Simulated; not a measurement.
# fcc Pd(111) / fcc Ag(111) interface, two mixed layers, 2x2: transmission and 2AR, part 2 of 2

What does intermixing do to the resistance of the fcc Pd(111) / fcc Ag(111) interface, two mixed layers, 2x2? Experiment: current-perpendicular-to-plane resistances of sputtered multilayers at 4.2 K give 2AR = 0.7 ± 0.15 fΩ m² (J. Bass, CPP magnetoresistance of magnetic multilayers: a critical review, arXiv:1511.07387 (2015), Table 10). Those interfaces are textured, rough and intermixed over some layers.

unnamed code; plane-wave DFT, PBE, PAW files; ballistic transport by layer matching (Landauer), zero bias.

So far, transmission per spin nearest the Fermi level: step 2 (transmission: mixed layers, first draw) 1.96.

## (4) Transmission: mixed layers, second draw, draw 5

A second random filling shows the spread between draws.

This step: plane-wave DFT, PBE, PAW files; ballistic transport by layer matching (Landauer), zero bias.

System of this step: fcc Pd(111) / fcc Ag(111) interface, two mixed layers, 2x2. The cell holds 72 atoms: 36 Pd and 36 Ag. Cell: a = 5.640 Å, b = 5.640 Å, c = 41.520 Å, α = 90.0°, β = 90.0°, γ = 120.0°. It derives from Pd and Ag. Regions: Pd, 36 atoms (34 Pd and 2 Ag); Ag, 36 atoms (2 Pd and 34 Ag). The structure's axis is c.

input.yaml

```yaml
crystal:
  lattice:
    - [5.6398836867, 0.0, 0.0]
    - [-2.8199418434, 4.8842825471, 0.0]
    - [0.0, 0.0, 41.5198995042]
  atoms:
    - { symbol: Pd, position: [0.0, 0.0, 0.0240848367] }
    - { symbol: Pd, position: [0.0, 0.5, 0.0240848367] }
    - { symbol: Pd, position: [0.5, 0.0, 0.0240848367] }
    - { symbol: Pd, position: [0.5, 0.5, 0.0240848367] }
    - { symbol: Pd, position: [0.1666666667, 0.3333333333, 0.0755430373] }
    - { symbol: Pd, position: [0.1666666667, 0.8333333333, 0.0755430373] }
    - { symbol: Pd, position: [0.6666666667, 0.3333333333, 0.0755430373] }
    - { symbol: Pd, position: [0.6666666667, 0.8333333333, 0.0755430373] }
    - { symbol: Pd, position: [0.3333333333, 0.1666666667, 0.1270012379] }
    - { symbol: Pd, position: [0.3333333333, 0.6666666667, 0.1270012379] }
    - { symbol: Pd, position: [0.8333333333, 0.1666666667, 0.1270012379] }
    - { symbol: Pd, position: [0.8333333333, 0.6666666667, 0.1270012379] }
    - { symbol: Pd, position: [0.0, 0.0, 0.1784594385] }
    - { symbol: Pd, position: [0.0, 0.5, 0.1784594385] }
    - { symbol: Pd, position: [0.5, 0.0, 0.1784594385] }
    - { symbol: Pd, position: [0.5, 0.5, 0.1784594385] }
    - { symbol: Pd, position: [0.1666666667, 0.3333333333, 0.2299176391] }
    - { symbol: Pd, position: [0.1666666667, 0.8333333333, 0.2299176391] }
    - { symbol: Pd, position: [0.6666666667, 0.3333333333, 0.2299176391] }
    - { symbol: Pd, position: [0.6666666667, 0.8333333333, 0.2299176391] }
    - { symbol: Pd, position: [0.3333333333, 0.1666666667, 0.2813758397] }
    - { symbol: Pd, position: [0.3333333333, 0.6666666667, 0.2813758397] }
    - { symbol: Pd, position: [0.8333333333, 0.1666666667, 0.2813758397] }
    - { symbol: Pd, position: [0.8333333333, 0.6666666667, 0.2813758397] }
    - { symbol: Pd, position: [0.0, 0.0, 0.3328340403] }
    - { symbol: Pd, position: [0.0, 0.5, 0.3328340403] }
    - { symbol: Pd, position: [0.5, 0.0, 0.3328340403] }
    - { symbol: Pd, position: [0.5, 0.5, 0.3328340403] }
    - { symbol: Pd, position: [0.1666666667, 0.3333333333, 0.3842922409] }
    - { symbol: Pd, position: [0.1666666667, 0.8333333333, 0.3842922409] }
    - { symbol: Pd, position: [0.6666666667, 0.3333333333, 0.3842922409] }
    - { symbol: Pd, position: [0.6666666667, 0.8333333333, 0.3842922409] }
    - { symbol: Pd, position: [0.3333333333, 0.1666666667, 0.4357504415] }
    - { symbol: Ag, position: [0.3333333333, 0.6666666667, 0.4357504415] }
    - { symbol: Ag, position: [0.8333333333, 0.1666666667, 0.4357504415] }
    - { symbol: Pd, position: [0.8333333333, 0.6666666667, 0.4357504415] }
    - { symbol: Pd, position: [0.0, 0.0, 0.4913059971] }
    - { symbol: Ag, position: [0.0, 0.5, 0.4913059971] }
    - { symbol: Ag, position: [0.5, 0.0, 0.4913059971] }
    - { symbol: Pd, position: [0.5, 0.5, 0.4913059971] }
    - { symbol: Ag, position: [0.1666666667, 0.3333333333, 0.5509589076] }
    - { symbol: Ag, position: [0.1666666667, 0.8333333333, 0.5509589076] }
    - { symbol: Ag, position: [0.6666666667, 0.3333333333, 0.5509589076] }
    - { symbol: Ag, position: [0.6666666667, 0.8333333333, 0.5509589076] }
    - { symbol: Ag, position: [0.3333333333, 0.1666666667, 0.6106118181] }
    - { symbol: Ag, position: [0.3333333333, 0.6666666667, 0.6106118181] }
    - { symbol: Ag, position: [0.8333333333, 0.1666666667, 0.6106118181] }
    - { symbol: Ag, position: [0.8333333333, 0.6666666667, 0.6106118181] }
    - { symbol: Ag, position: [0.0, 0.0, 0.6702647286] }
    - { symbol: Ag, position: [0.0, 0.5, 0.6702647286] }
    - { symbol: Ag, position: [0.5, 0.0, 0.6702647286] }
    - { symbol: Ag, position: [0.5, 0.5, 0.6702647286] }
    - { symbol: Ag, position: [0.1666666667, 0.3333333333, 0.7299176391] }
    - { symbol: Ag, position: [0.1666666667, 0.8333333333, 0.7299176391] }
    - { symbol: Ag, position: [0.6666666667, 0.3333333333, 0.7299176391] }
    - { symbol: Ag, position: [0.6666666667, 0.8333333333, 0.7299176391] }
    - { symbol: Ag, position: [0.3333333333, 0.1666666667, 0.7895705496] }
    - { symbol: Ag, position: [0.3333333333, 0.6666666667, 0.7895705496] }
    - { symbol: Ag, position: [0.8333333333, 0.1666666667, 0.7895705496] }
    - { symbol: Ag, position: [0.8333333333, 0.6666666667, 0.7895705496] }
    - { symbol: Ag, position: [0.0, 0.0, 0.8492234601] }
    - { symbol: Ag, position: [0.0, 0.5, 0.8492234601] }
    - { symbol: Ag, position: [0.5, 0.0, 0.8492234601] }
    - { symbol: Ag, position: [0.5, 0.5, 0.8492234601] }
    - { symbol: Ag, position: [0.1666666667, 0.3333333333, 0.9088763706] }
    - { symbol: Ag, position: [0.1666666667, 0.8333333333, 0.9088763706] }
    - { symbol: Ag, position: [0.6666666667, 0.3333333333, 0.9088763706] }
    - { symbol: Ag, position: [0.6666666667, 0.8333333333, 0.9088763706] }
    - { symbol: Ag, position: [0.3333333333, 0.1666666667, 0.9685292812] }
    - { symbol: Ag, position: [0.3333333333, 0.6666666667, 0.9685292812] }
    - { symbol: Ag, position: [0.8333333333, 0.1666666667, 0.9685292812] }
    - { symbol: Ag, position: [0.8333333333, 0.6666666667, 0.9685292812] }
kpoints:
  mp_grid: { grid: [5, 5, 1] }
hamiltonian:
  xc: pbe
scf:
  occupations: { method: fermi_dirac, width: 0.1 }
output:
  transmission:
    leads: [[12, 16], [52, 56]]
    kmesh: [16, 16]
    e_range: [-0.06, 0.06]
    de: 0.04
  write_potential: true
  write_density: true
  volumetric_format: npy
```

Launch:

```sh
> dft run input.yaml --threads 4 --pin off --max-ram 15360MiB --backend cpu --events-out ev --progress --plain --runs-dir out
```

Numbers of over 12 decimals in the logs are rounded to 6 here.

The log of the run:

```text
[...]
Crystal: 72 atoms, lattice volume = 1143.740 Å³
Basis set: ecut = 420 eV, 22387 PW (Γ)
Bands: 800, of which v1, the nominal top of the filled ones, is band 666 counted from 1 (665 counted from 0)
Symmetry: 4 space group operations
[...]
k-points: 9 of 25 (time reversal used)
[...]
SCF iter   1: F=—  HF=-524283.812990 eV  |F-HF|=—  |Δ(HF+E_count)|=         —  Δρ=2.15e-2  dr2=6.06e2  ethr=1.77e-3  ⟨swp⟩=5.1  Hψ=24731  notcnv=0  defer=586
[...]
SCF iter  13: F=-524281.668696 eV  HF=-524281.668696 eV  |F-HF|=4.32e-8  |Δ(HF+E_count)|=   2.97e-9  Δρ=4.18e-7  dr2=4.40e-8  ethr=7.51e-12  ⟨swp⟩=8.7  Hψ=26720  notcnv=0
SCF 1 converged in 13 iterations: F = -524281.668696 eV  dr2 = 4.40e-8
[...]
transmission: 281 of 2774 steps passed
transmission: 555 of 2774 steps passed
[...]
transmission: 2774 of 2774 steps passed
SCF converged after 13 iterations
Free energy (F): -524281.668696 eV
[...]
Internal energy: -524279.403339 eV  (E = F + TS)
E sigma→0 (E₀):  -524280.536017 eV
Entropy (-TS):   -2.265357 eV (-31.463 meV/atom)
Fermi energy:    18.511371 eV
[...]
--- Band table (eV; the first three rows and the last of 9) ---
  k-point 0: bands = [... 662 lower, 18.6168, 18.6238, 18.7954, 18.8043, 18.8068, 18.8273, 18.8577, 18.8651, ... 130 higher]
  k-point 1: bands = [... 662 lower, 18.5110, 18.5239, 18.5388, 18.5595, 18.6318, 18.6343, 18.6403, 18.6913, ... 130 higher]
  k-point 2: bands = [... 662 lower, 18.4214, 18.4529, 18.4736, 18.4777, 18.5087, 18.5102, 18.5273, 18.5276, ... 130 higher]
  k-point 8: bands = [... 662 lower, 18.4272, 18.4555, 18.4816, 18.5028, 18.5047, 18.5190, 18.5384, 18.5462, ... 130 higher]
--- Transmission ---
  basis      : 241 plane waves across, 38 finite elements along
  points     : 73, standing for a mesh of 16 x 16
[...]
channels       : 7.312500e0 a spin
[...]
channels       : 3.035156e0 a spin
[...]
junction   : crystal 0 to crystal 1, 9.18 to 29.77 Å
    transmission   : 1.925926e0 a spin
[...]
```

The job ended after 26 min (4 threads of Arm Neoverse V1, shared host; peak memory 7.4 GiB).

Numbers from this step:

```yaml
free_energy: -524281.6687 eV
energy_at_zero_smearing: -524280.5360 eV
transmission_per_spin_nearest_the_fermi_level: 1.926
step_of_the_lead_s_potential: 14.9 meV
step_of_the_upper_lead_s_potential: 2.8 meV
```

Per spin. Table of transmission, zone mean by energy, zero at the Fermi level:

| energy (eV) | transmission, zone mean |
| --- | --- |
| -0.0600 | 2.02 |
| -0.0200 | 1.93 |
| 0.0200 | 1.87 |
| 0.0600 | 1.82 |

Over the solved energies the transmission per spin lies between 1.82 and 2.02, out of 6.89 channels of the lead on average (up to 8.11).

## (5) Resistance: mixed layers, second draw

This step: plane-wave DFT, PBE, PAW files; ballistic transport by layer matching (Landauer), zero bias; specific resistance of one interface, 1/T less the mean of the leads' 1/N.

This step gave:

| Property | Result |
| --- | --- |
| area resistance | 1.018 fΩ m² |
| T over the leads' mean channel count | 0.3849 |
| twice the interface resistance (2AR, or 2AR* for magnets) | 2.035 fΩ m² |

Twice the interface resistance is 2.04 fΩ m² here, against 1.99 in the first run; 38.5 % of the two leads' mean channel count pass, 39.0 % before.

## (6) Summary of results

| Item | Value |
| --- | --- |
| 2AR, mixed layers, first draw | 1.99 fΩ m² |
| 2AR, mixed layers, second draw | 2.04 fΩ m² |
| twice the interface resistance (2AR, or 2AR* for magnets), measured | 0.7 fΩ m² at 4.2 K (measured, sputtered multilayers; J. Bass, CPP magnetoresistance of magnetic multilayers: a critical review, arXiv:1511.07387 (2015), Table 10) |

**Reading.** One interface gives 2AR = 1.99 fΩ m² (mixed layers, first draw). The two draws give 2.0 and 2.0 fΩ m². Against the measured 0.7 fΩ m², mixed layers, first draw gives 1.99, a ratio of 2.8: a clear miss. A misfit of 4.9 % forced into one lattice distorts both Fermi surfaces, while real films relax by dislocations. Earlier muffin-tin calculations for two mixed layers gave 2 fΩ m² (same review, Table 14). The formula assumes diffuse scattering between interfaces; layers sit on ideal sites at each metal's own atomic volume.

[Logs are printed without paths, hosts, clocks, repeated set-up lines and the standing remarks that a program may print on its own settings, such as how far it seeks lower states.]

[Hosts, paths, dates, database ids (printed as entryN), source tags and the programs' standing remarks are cut or masked in the printed files.]
